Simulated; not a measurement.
## Levels of theory for the phonons of Ba (P4/mmm, 1 atom in the cell)

Which level is worth its cost for the vibrations of Ba (P4/mmm, 1 atom in the cell)?

Main program and level: unnamed code; DFT PBEsol, scalar-relativistic, plane waves, PAW, in the first sound run; inputs show where later runs differ.

Most raw output is cut from this account.

This is not the structure that Ba takes at ambient pressure and room temperature (bcc); it is a model or a phase of other conditions.

## Step 1: The structure

Symmetry: P4/mmm, No. 123, tetragonal system. The conventional cell has a = 4.000 Å, b = 4.000 Å, c = 3.606 Å, α = 90.00°, β = 90.00°, γ = 90.00°. Nearest to Ba lie 6 Ba at 3.61 to 4.00 Å.

## Step 2: Bringing the structure to rest

The cell and atoms are relaxed, since residual forces and stress would shift the frequencies.

File input.yaml:

```yaml
crystal:
  lattice:
    - [3.99965, 0.0, 0.0]
    - [0.0, 3.99965, 0.0]
    - [0.0, 0.0, 3.605539]
  atoms:
    - { symbol: Ba, position: [0.5, 0.5, 0.5] }
kpoints:
  mp_grid: { grid: [10, 10, 10] }
hamiltonian:
  xc: pbesol
scf:
  occupations: { method: gaussian, width: 0.1 }
output:
  forces: true
  stress: true
  eigenvalues: true
  write_density: true
  write_potential: true
  elf: true
  volumetric_format: npy
relax:
  adjacent_minimum: "off"
  f_tol: 0.005
  max_steps: 80
  cell: { stress_tol: 0.05 }
```

Launch:

```sh
dft run input.yaml --threads 4 --pin off --max-ram 7168MiB --backend cpu --events-out ev --progress --plain --runs-dir out
```

Wall time 11 s (4 threads of Arm Neoverse V1, shared host); peak memory 0.4 GiB.

The steps of the relaxation:

| step | energy less that of the first step (eV) | largest force component (eV/Å) | pressure (GPa) | volume (Å³) |
| --- | --- | --- | --- | --- |
| 1 | 0.0000 | 0.0000 | -0.27 | 57.68 |
| 2 | -0.0281 | 0.0000 | -0.20 | 56.94 |
| 3 | -0.0449 | 0.0000 | 0.05 | 55.23 |
| 4 | -0.0451 | 0.0000 | 0.04 | 55.33 |
| 5 | -0.0452 | 0.0000 | 0.01 | 55.53 |
| 6* | -0.0452 | 0.0000 | 0.01 | 55.53 |

Relaxation steps marked * repeat the geometry before them on a plane-wave basis chosen anew for their cell, so energy and pressure can jump there.

| conventional cell, symmetrised | before | after | change |
| --- | --- | --- | --- |
| a (Å) | 4.000 | 3.815 | -4.6 % |
| b (Å) | 4.000 | 3.815 | -4.6 % |
| c (Å) | 3.606 | 3.815 | +5.8 % |
| volume (Å³/atom) | 57.68 | 55.53 | -3.7 % |

Final coordinates:

```xyz
1
Lattice="3.8156 0.0000 0.0000 0.0000 3.8156 0.0000 0.0000 0.0000 3.8143" Properties=species:S:1:pos:R:3 pbc="T T T"
Ba    1.9078    1.9078    1.9071
```

This step gave:

| Property | Result |
| --- | --- |
| pressure | 0.008206 GPa |
| volume per atom | 55.53 Å³ |
| gap on the k-mesh | 0 eV |

Valence density in the ac plane at fractional y = 0.500, with atoms of Ba within 0.2 Å of it. It is the smooth field of the valence electrons, not physical close to the nuclei.

Ten even steps from '_' (0.0 e/Å³) to '@' (1.3 e/Å³), each cell a mean:
```
____________________________
____________....____________
________..::====--::..______
______..--**%%@@%%++--..____
____..--##@@@@%%@@@@++::____
____..==%%@@++--**@@##--____
____..==@@%%==::++@@%%--____
____..--##@@%%**%%@@**::____
______::++%%@@@@@@##==..____
________::==++++++--..______
__________..........________
____________________________
____________________________
```
Columns run along a (3.8 Å), rows up along c (3.8 Å). Atoms in or near the plane, at fractional coordinates: Ba at (0.50, 0.50).

Electrostatic potential energy in the ac plane at fractional y = 0.500, with atoms of Ba within 0.2 Å of it. With pseudopotentials it is smooth inside the atoms' cores, unlike the true potential.

Values in eV, 13 rows by 14 columns, each cell a mean:
```
  9   9   8   7   6   5   4   4   4   5   7   8   9   9
  9   8   7   6   4   2   1   1   1   3   5   7   8   9
  8   7   6   4   0  -6 -10 -12  -9  -4   1   4   6   7
  7   6   4  -1  -9 -19 -25 -27 -24 -16  -6   1   5   6
  6   5   1  -7 -20 -31 -35 -37 -35 -28 -16  -4   3   5
  5   4  -1 -12 -26 -36 -38 -39 -38 -33 -22  -8   2   4
  5   4  -1 -13 -27 -36 -39 -39 -39 -34 -23  -8   1   4
  5   4   1  -9 -23 -33 -37 -38 -36 -30 -19  -5   2   5
  6   6   3  -3 -13 -25 -30 -32 -29 -21 -10  -1   4   6
  7   7   5   2  -3 -10 -15 -17 -14  -7  -1   3   6   7
  8   8   7   5   3   0  -2  -3  -2   1   4   6   7   8
  9   9   8   7   6   4   4   3   4   5   6   7   8   9
  9   9   9   8   7   6   5   5   5   6   7   8   9   9
```
Columns run along a (3.8 Å; values clipped at the 3rd and 97th percentile), rows up along c (3.8 Å). Atoms in or near the plane, at fractional coordinates: Ba at (0.50, 0.50).

ELF in the ac plane at fractional y = 0.500, with atoms of Ba within 0.2 Å of it. It is the smooth field of the valence electrons, not physical close to the nuclei.

Ten even steps from '0' (0.02) to '9' (0.86), each cell a mean:
```
43210000000124
32111233321112
11125789874211
00258999997410
00389965799620
00489610289830
00499500179830
00489842599720
00269999998510
11136899985211
22112456532112
43210011100123
54210000000134
```
Columns run along a (3.8 Å), rows up along c (3.8 Å). Atoms in or near the plane, at fractional coordinates: Ba at (0.50, 0.50).

In this step the volume went from 57.68 to 55.53 Å³/atom.

## Step 3: Relaxing to small forces for the phonons

Phonons need a cell at rest on their own settings, so the relaxation is repeated with tight tolerances on forces and stress, using the mesh and the filling of the phonon run that follows.

File input.yaml:

```yaml
crystal:
  lattice:
    - [3.8155887053, 0.0, 0.0]
    - [0.0, 3.8155887053, 0.0]
    - [0.0, 0.0, 3.8142860885]
  atoms:
    - { symbol: Ba, position: [0.5, 0.5, 0.5] }
kpoints:
  mp_grid: { grid: [10, 10, 10] }
hamiltonian:
  xc: pbesol
scf:
  occupations: { method: methfessel_paxton, width: 0.15 }
output:
  forces: true
  stress: true
  eigenvalues: true
relax:
  adjacent_minimum: "off"
  f_tol: 0.001
  max_steps: 60
  cell: { stress_tol: 0.01 }
```

Run time: 8.9 s. Hardware: 4 threads; peak memory 0.4 GiB.

Little changed from the start: no atom moved by 0.005 Å and no cell edge by 0.1 %.

Numbers from this step:

| Property | Result |
| --- | --- |
| pressure | -6.91e-5 GPa |
| volume per atom | 55.58 Å³ |

The forces vanish by symmetry and the pressure is 0.000 GPa, within the tolerances set. The cell now holds 55.58 Å³/atom. Within 0.01 Å the structure now has space group Pm-3m, not the P4/mmm of the start.

## Step 4: Phonons at this level, cutoff 420 eV, task phonons by linear response

Phonons at the base level, against which the other rungs are read.

File input.yaml:

```yaml
crystal:
  lattice:
    - [3.8163539167, 0.0, 0.0]
    - [0.0, 3.8163539167, 0.0]
    - [0.0, 0.0, 3.816420099]
  atoms:
    - { symbol: Ba, position: [0.5, 0.5, 0.5] }
kpoints:
  mp_grid: { grid: [10, 10, 10] }
hamiltonian:
  xc: pbesol
scf:
  occupations: { method: methfessel_paxton, width: 0.15 }
output:
  eigenvalues: true
phonons:
  method: dfpt
  qmesh: [2, 2, 2]
  temperatures: { t_max: 1000, t_step: 50 }
  qpath:
    path:
      - [[0.0, 0.0, 0.0], [0.0, 0.49999711, 0.0], [0.49999711, 0.49999711, 0.0], [0.0, 0.0, 0.0], [0.49999711, 0.49999711, 0.50000578], [0.0, 0.49999711, 0.0]]
      - [[0.49999711, 0.49999711, 0.50000578], [0.49999711, 0.49999711, 0.0]]
    npoints: 10
```

Wall time 56 s (4 threads); peak memory 0.63 GiB.

This step gave:

```yaml
sum_rule_residual_before_enforcement: 8.47e-5 eV/Å²
lowest_frequency_on_the_path: -45.87 cm⁻¹
highest_frequency_on_the_path_or_at_a_solved_wavevector: 74.9 cm⁻¹
lowest_mode_on_the_q_mesh_acoustic_modes_at_gamma_apart: -45.87 cm⁻¹
```

Interpolated from a 2×2×2 q mesh, rough between the solved points. Phonon branches along the path, in cm⁻¹:

| point | branch 1 | branch 2 | branch 3 |
| --- | --- | --- | --- |
| Γ | 0 | 0 | 0 |
| halfway | -21 | -21 | 53 |
| X | -30 | -30 | 75 |
| halfway | -39 | 46 | 73 |
| M | -46 | 71 | 71 |
| halfway | -31 | 49 | 49 |
| Γ | 0 | 0 | 0 |
| halfway | 42 | 42 | 42 |
| R | 44 | 44 | 44 |
| halfway | 32 | 32 | 66 |
| X | -30 | -30 | 75 |
| jump to R | 44 | 44 | 44 |
| halfway | -9 | 59 | 59 |
| M | -46 | 71 | 71 |

Acoustic zeros apart, the lowest mode solved is imaginary, 45.9i cm⁻¹, so the energy falls along it.

## Step 5: Relaxation at the next level, cutoff 420 eV, level LDA, PAW

LDA is the simplest rung. It overbinds, so a smaller cell is to be expected. The cell is relaxed at this level first, starting from the base cell; the level goes from PBEsol, PAW to LDA, PAW.

This step: DFT LDA, scalar-relativistic, plane waves, PAW.

input.yaml, the sections that differ from step 4:

```yaml
hamiltonian:
  xc: lda
output:
  forces: true
  stress: true
  eigenvalues: true
relax:
  adjacent_minimum: "off"
  f_tol: 0.001
  max_steps: 60
  cell: { stress_tol: 0.01 }
# crystal, kpoints, scf: as in step 4
# phonons: removed
```

Wall time 9.8 s (4 threads); peak memory 0.39 GiB.

The steps of the relaxation:

| step | energy less that of the first step (eV) | largest force component (eV/Å) | pressure (GPa) | volume (Å³) |
| --- | --- | --- | --- | --- |
| 1 | 0.0000 | 0.0000 | -0.69 | 55.58 |
| 2 | -0.0047 | 0.0000 | -0.51 | 54.36 |
| 3 | -0.0096 | 0.0000 | 0.03 | 51.17 |
| 4 | -0.0097 | 0.0000 | 0.00 | 51.33 |
| 5* | -0.0096 | 0.0000 | 0.00 | 51.33 |

Relaxation steps marked * repeat the geometry before them on a plane-wave basis chosen anew for their cell, so energy and pressure can jump there.

| conventional cell, symmetrised | before | after | change |
| --- | --- | --- | --- |
| a (Å) | 3.816 | 3.717 | -2.6 % |
| b (Å) | 3.816 | 3.717 | -2.6 % |
| c (Å) | 3.816 | 3.717 | -2.6 % |
| volume (Å³/atom) | 55.58 | 51.33 | -7.6 % |

Final coordinates:

```xyz
1
Lattice="3.7165 0.0000 0.0000 0.0000 3.7165 0.0000 0.0000 0.0000 3.7165" Properties=species:S:1:pos:R:3 pbc="T T T"
Ba    1.8583    1.8583    1.8583
```

This step gave:

- pressure: -0.001426 GPa
- volume per atom: 51.33 Å³

The volume is 51.33 Å³/atom, -7.6 % against the base level.

The cell shrank by 7.6 % in volume.

## Step 6: Phonons at this level, cutoff 420 eV, task phonons by linear response (run 2)

Phonons at this level's own cell.

File input.yaml:

```yaml
crystal:
  lattice:
    - [3.716503783, 0.0, 0.0]
    - [0.0, 3.716503783, 0.0]
    - [0.0, 0.0, 3.7165064828]
  atoms:
    - { symbol: Ba, position: [0.5, 0.5, 0.5] }
kpoints:
  mp_grid: { grid: [10, 10, 10] }
hamiltonian:
  xc: lda
scf:
  occupations: { method: methfessel_paxton, width: 0.15 }
output:
  eigenvalues: true
phonons:
  method: dfpt
  qmesh: [2, 2, 2]
  temperatures: { t_max: 1000, t_step: 50 }
  qpath:
    path:
      - [[0.0, 0.0, 0.0], [0.0, 0.49999988, 0.0], [0.49999988, 0.49999988, 0.0], [0.0, 0.0, 0.0], [0.49999988, 0.49999988, 0.50000024], [0.0, 0.49999988, 0.0]]
      - [[0.49999988, 0.49999988, 0.50000024], [0.49999988, 0.49999988, 0.0]]
    npoints: 10
```

Elapsed: 21 s, on 4 threads; peak memory 0.6 GiB.

The highest frequency on the path or at a solved wavevector is 71.8 cm⁻¹, -3.1 cm⁻¹ against the base run, at a volume -7.6 % from the base. Acoustic zeros apart, the lowest mode solved is imaginary, 46.3i cm⁻¹, so the energy falls along it.

## Step 7: Relaxation at the next level, cutoff 500 eV, level r2SCAN+rVV10, PAW

The meta-GGA r2SCAN uses the kinetic energy density and often gives cells nearer experiment than a GGA. The rVV10 kernel adds long-range dispersion to the meta-GGA, which matters where layers or molecules are weakly bound. The cell is relaxed at this level first, starting from the base cell; the level goes from PBEsol, PAW to r2SCAN+rVV10, PAW, with a cutoff of 500 eV. More than one thing changes, so a shift can't be laid on one alone.

This step: DFT r2SCAN+rVV10, scalar-relativistic, plane waves, PAW.

input.yaml, the sections that differ from step 6:

```yaml
crystal:
  lattice:
    - [3.8163539167, 0.0, 0.0]
    - [0.0, 3.8163539167, 0.0]
    - [0.0, 0.0, 3.816420099]
  atoms:
    - { symbol: Ba, position: [0.5, 0.5, 0.5] }
hamiltonian:
  xc: r2scan
  dispersion: rvv10
output:
  forces: true
  stress: true
  eigenvalues: true
relax:
  adjacent_minimum: "off"
  f_tol: 0.001
  max_steps: 60
  cell: { stress_tol: 0.01 }
# kpoints, scf: as in step 6
# phonons: removed
```

Wall time 24 s (4 threads); peak memory 0.58 GiB; 63 s of CPU time.

The steps of the relaxation:

| step | energy less that of the first step (eV) | largest force component (eV/Å) | pressure (GPa) | volume (Å³) |
| --- | --- | --- | --- | --- |
| 1 | 0.0000 | 0.0000 | 0.27 | 55.58 |
| 2 | -0.0007 | 0.0000 | 0.19 | 56.06 |
| 3 | -0.0014 | 0.0000 | 0.00 | 57.30 |
| 4* | -0.0014 | 0.0000 | 0.00 | 57.30 |

Relaxation steps marked * repeat the geometry before them on a plane-wave basis chosen anew for their cell, so energy and pressure can jump there.

| conventional cell, symmetrised | before | after | change |
| --- | --- | --- | --- |
| a (Å) | 3.816 | 3.855 | +1.0 % |
| b (Å) | 3.816 | 3.855 | +1.0 % |
| c (Å) | 3.816 | 3.855 | +1.0 % |
| volume (Å³/atom) | 55.58 | 57.30 | +3.1 % |

Final coordinates:

```cif
data_structure
_symmetry_space_group_name_H-M 'P 1'
_symmetry_Int_Tables_number 1
_cell_length_a 3.8551
_cell_length_b 3.8551
_cell_length_c 3.8552
_cell_angle_alpha 90.000
_cell_angle_beta 90.000
_cell_angle_gamma 90.000
_cell_volume 57.30
loop_
_atom_site_label
_atom_site_type_symbol
_atom_site_fract_x
_atom_site_fract_y
_atom_site_fract_z
_atom_site_occupancy
Ba1 Ba 0.50000 0.50000 0.50000 1
```

The volume is 57.30 Å³/atom, +3.1 % against the base level.

The cell grew by 3.1 % in volume.

## Step 8: Phonons at this level, cutoff 500 eV, task phonons by finite displacements

Phonons at this level's own cell. They come from finite displacements.

input.yaml, the sections that differ from step 7:

```yaml
crystal:
  lattice:
    - [3.85513638, 0.0, 0.0]
    - [0.0, 3.85513638, 0.0]
    - [0.0, 0.0, 3.8551737371]
  atoms:
    - { symbol: Ba, position: [0.5, 0.5, 0.5] }
output:
  eigenvalues: true
phonons:
  method: fd
  qmesh: [2, 2, 2]
  temperatures: { t_max: 1000, t_step: 50 }
  qpath:
    path:
      - [[0.0, 0.0, 0.0], [0.0, 0.49999838, 0.0], [0.49999838, 0.49999838, 0.0], [0.0, 0.0, 0.0], [0.49999838, 0.49999838, 0.50000323], [0.0, 0.49999838, 0.0]]
      - [[0.49999838, 0.49999838, 0.50000323], [0.49999838, 0.49999838, 0.0]]
    npoints: 10
# kpoints, hamiltonian, scf: as in step 7
# relax: removed
```

It took 4 min on 4 threads; peak memory 1.3 GiB; 13 min of CPU time.

The highest frequency on the path or at a solved wavevector is 79.7 cm⁻¹, +4.8 cm⁻¹ against the base run, at a volume +3.1 % from the base. Acoustic zeros apart, the lowest mode solved is imaginary, 41.0i cm⁻¹, so the energy falls along it.

## Step 9: Relaxation at the next level, cutoff 770 eV, level PBEsol, PseudoDojo NC

Norm-conserving potentials of the PseudoDojo family are used (some regenerated from its inputs), which need a higher cutoff. With all else kept, this tests the treatment of the core. The cell is relaxed at this level first, starting from the base cell; the level goes from PBEsol, PAW to PBEsol, PseudoDojo NC, with a cutoff of 770 eV.

This step: DFT PBEsol, scalar-relativistic, plane waves, PseudoDojo norm-conserving pseudopotentials.

input.yaml, the sections that differ from step 8:

```yaml
crystal:
  lattice:
    - [3.8163539167, 0.0, 0.0]
    - [0.0, 3.8163539167, 0.0]
    - [0.0, 0.0, 3.816420099]
  atoms:
    - { symbol: Ba, position: [0.5, 0.5, 0.5] }
hamiltonian:
  xc: pbesol
  pseudopotentials: { kind: nc, accuracy: standard }
output:
  forces: true
  stress: true
  eigenvalues: true
relax:
  adjacent_minimum: "off"
  f_tol: 0.001
  max_steps: 60
  cell: { stress_tol: 0.01 }
# kpoints, scf: as in step 8
# phonons: removed
```

Run time: 7.8 s. Hardware: 4 threads; peak memory 0.45 GiB.

Little changed from the start: no atom moved by 0.005 Å and no cell edge by 0.1 %.

The volume is 55.58 Å³/atom, -0.0 % against the base level.

## Step 10: Phonons at this level, cutoff 770 eV, task phonons by linear response

input.yaml, the sections that differ from step 9:

```yaml
output:
  eigenvalues: true
phonons:
  method: dfpt
  qmesh: [2, 2, 2]
  temperatures: { t_max: 1000, t_step: 50 }
  qpath:
    path:
      - [[0.0, 0.0, 0.0], [0.0, 0.49999711, 0.0], [0.49999711, 0.49999711, 0.0], [0.0, 0.0, 0.0], [0.49999711, 0.49999711, 0.50000578], [0.0, 0.49999711, 0.0]]
      - [[0.49999711, 0.49999711, 0.50000578], [0.49999711, 0.49999711, 0.0]]
    npoints: 10
# crystal, kpoints, hamiltonian, scf: as in step 9
# relax: removed
```

Run time: 54 s. Hardware: 4 threads; peak memory 0.92 GiB; 3.5 min of CPU time.

Interpolated from a 2×2×2 q mesh, rough between the solved points. Phonon branches along the path, in cm⁻¹:

| point | branch 1 | branch 2 | branch 3 |
| --- | --- | --- | --- |
| Γ | 0 | 0 | 0 |
| halfway | -21 | -21 | 53 |
| X | -30 | -30 | 75 |
| halfway | -39 | 46 | 73 |
| M | -46 | 71 | 71 |
| halfway | -31 | 49 | 49 |
| Γ | 0 | 0 | 0 |
| halfway | 42 | 42 | 42 |
| R | 44 | 44 | 44 |
| halfway | 32 | 32 | 66 |
| X | -30 | -30 | 75 |
| jump to R | 44 | 44 | 44 |
| halfway | -8 | 59 | 59 |
| M | -46 | 71 | 71 |

The highest frequency on the path or at a solved wavevector is 74.9 cm⁻¹, +0.0 cm⁻¹ against the base run, at a volume -0.0 % from the base. Acoustic zeros apart, the lowest mode solved is imaginary, 45.9i cm⁻¹, so the energy falls along it.

## Step 11: The series together

Times are for 4 threads of Arm Neoverse V1, shared host. The series side by side:

| no. | level | highest frequency on the path or at a solved wavevector (cm⁻¹) | volume per atom (Å³) | lowest mode on the q mesh (acoustic modes at Γ apart) (cm⁻¹) | time | memory (GiB) |
| --- | --- | --- | --- | --- | --- | --- |
| 1 | PBEsol, PAW | 74.9 | 55.58 | -45.87 | 56 s | 0.63 |
| 2 | LDA, PAW | 71.81 | 51.33 | -46.28 | 21 s | 0.6 |
| 3 | r2SCAN+rVV10, PAW | 79.7 | 57.30 | -40.96 | 4 min | 1.3 |
| 4 | PBEsol, PseudoDojo NC | 74.92 | 55.58 | -45.92 | 54 s | 0.92 |

The runs together. Table of phonon density of states by wavenumber; read off at these points; values in 1/cm⁻¹/cell:

| wavenumber (cm⁻¹) | PBEsol, PAW | LDA, PAW | r2SCAN+rVV10, PAW | PBEsol, PseudoDojo NC |
| --- | --- | --- | --- | --- |
| -40.0 | 0.0153 | 0.0173 | 0.00463 | 0.0153 |
| -30.0 | 0.0297 | 0.0296 | 0.0240 | 0.0298 |
| -28.5 | 0.0324 | 0.0343 | 0.0269 | 0.0324 |
| -27.5 | 0.0315 | 0.0344 | 0.0307 | 0.0315 |
| -25.5 | 0.0290 | 0.0316 | 0.0314 | 0.0288 |
| -20.0 | 0.0200 | 0.0230 | 0.0212 | 0.0200 |
| -10.0 | 0.0128 | 0.0132 | 0.0128 | 0.0127 |
| 0.0 | 0.0110 | 0.0109 | 0.0112 | 0.0110 |
| 10.0 | 0.0121 | 0.0115 | 0.0117 | 0.0120 |
| 20.0 | 0.0142 | 0.0175 | 0.0152 | 0.0142 |
| 30.0 | 0.0215 | 0.0270 | 0.0223 | 0.0214 |
| 40.0 | 0.0304 | 0.0353 | 0.0300 | 0.0304 |
| 50.0 | 0.0413 | 0.0410 | 0.0434 | 0.0413 |
| 60.0 | 0.0474 | 0.0467 | 0.0471 | 0.0475 |
| 66.5 | 0.0533 | 0.0565 | 0.0520 | 0.0532 |
| 70.0 | 0.0591 | 0.0271 | 0.0539 | 0.0596 |

## Step 12: The ladder

All rungs together, with their cost.

Cost is the CPU time of the rung's last relaxation and its phonon run, which differ in method or in what they compute, so the costs are not like for like. Ladder, by row:

| level | volume (Å³/atom) | gap on mesh (eV) | highest optical mode at Γ (cm⁻¹) | lowest solved mode, acoustic zeros apart (cm⁻¹) | highest frequency (cm⁻¹) | zero-point energy (eV/cell) | mean ε∞ | core-minutes |
| --- | --- | --- | --- | --- | --- | --- | --- | --- |
| PBEsol, PAW | 55.58 | 0 | – | -45.9 | 74.9 | – | – | 2.5 |
| LDA, PAW | 51.33 | 0 | – | -46.3 | 71.8 | – | – | 1.2 |
| r2SCAN+rVV10, PAW | 57.3 | 0 | – | -41 | 79.7 | – | – | 14.4 |
| PBEsol, PseudoDojo NC | 55.58 | 0 | – | -45.9 | 74.9 | – | – | 4 |

## Step 13: Results

```yaml
highest_frequency_on_the_path_or_at_a_solved_wavevector_pbesol_paw: 74.9 cm⁻¹
highest_frequency_on_the_path_or_at_a_solved_wavevector_lda_paw: 71.8 cm⁻¹
highest_frequency_on_the_path_or_at_a_solved_wavevector_r2scan_rvv10_paw: 79.7 cm⁻¹
highest_frequency_on_the_path_or_at_a_solved_wavevector_pbesol_pseudodojo_nc: 74.9 cm⁻¹
```

Across the rungs the highest frequency on the path or at a solved wavevector spans 72 cm⁻¹ (LDA, PAW) to 80 cm⁻¹ (r2SCAN+rVV10, PAW), a spread of 10.5 % of the base value, while the cell spans 51.33 (LDA, PAW) to 57.30 Å³/atom (r2SCAN+rVV10, PAW). The structure has imaginary modes at every level. The phonon runs cost from 48 s (LDA, PAW) to 13 min (r2SCAN+rVV10, PAW) of CPU time. The rungs differ in method, mesh or in what they compute (field response, Raman tensors), so these times are not like for like. The relaxed cell left the space group of the starting entry, even within 0.1 Å, so it may not be the phase that the entry, or a measurement on it, describes. With no gap, or one that is small against the smearing, the frequencies hang on the k mesh and the smearing, most of all near Kohn anomalies. Spin-orbit coupling is left out, which can matter for the heavy elements here. A phonon run warned that its eigensolver left some bands unconverged in a pass. These are harmonic frequencies at zero temperature: anharmonic shifts, linewidths and thermal expansion are left out.

[Logs are printed without paths, hosts, clocks, repeated set-up lines and the standing remarks that a program may print on its own settings, such as how far it seeks lower states.]

[Hosts, paths, dates, database ids (printed as entryN), source tags and the programs' standing remarks are cut or masked in the printed files.]
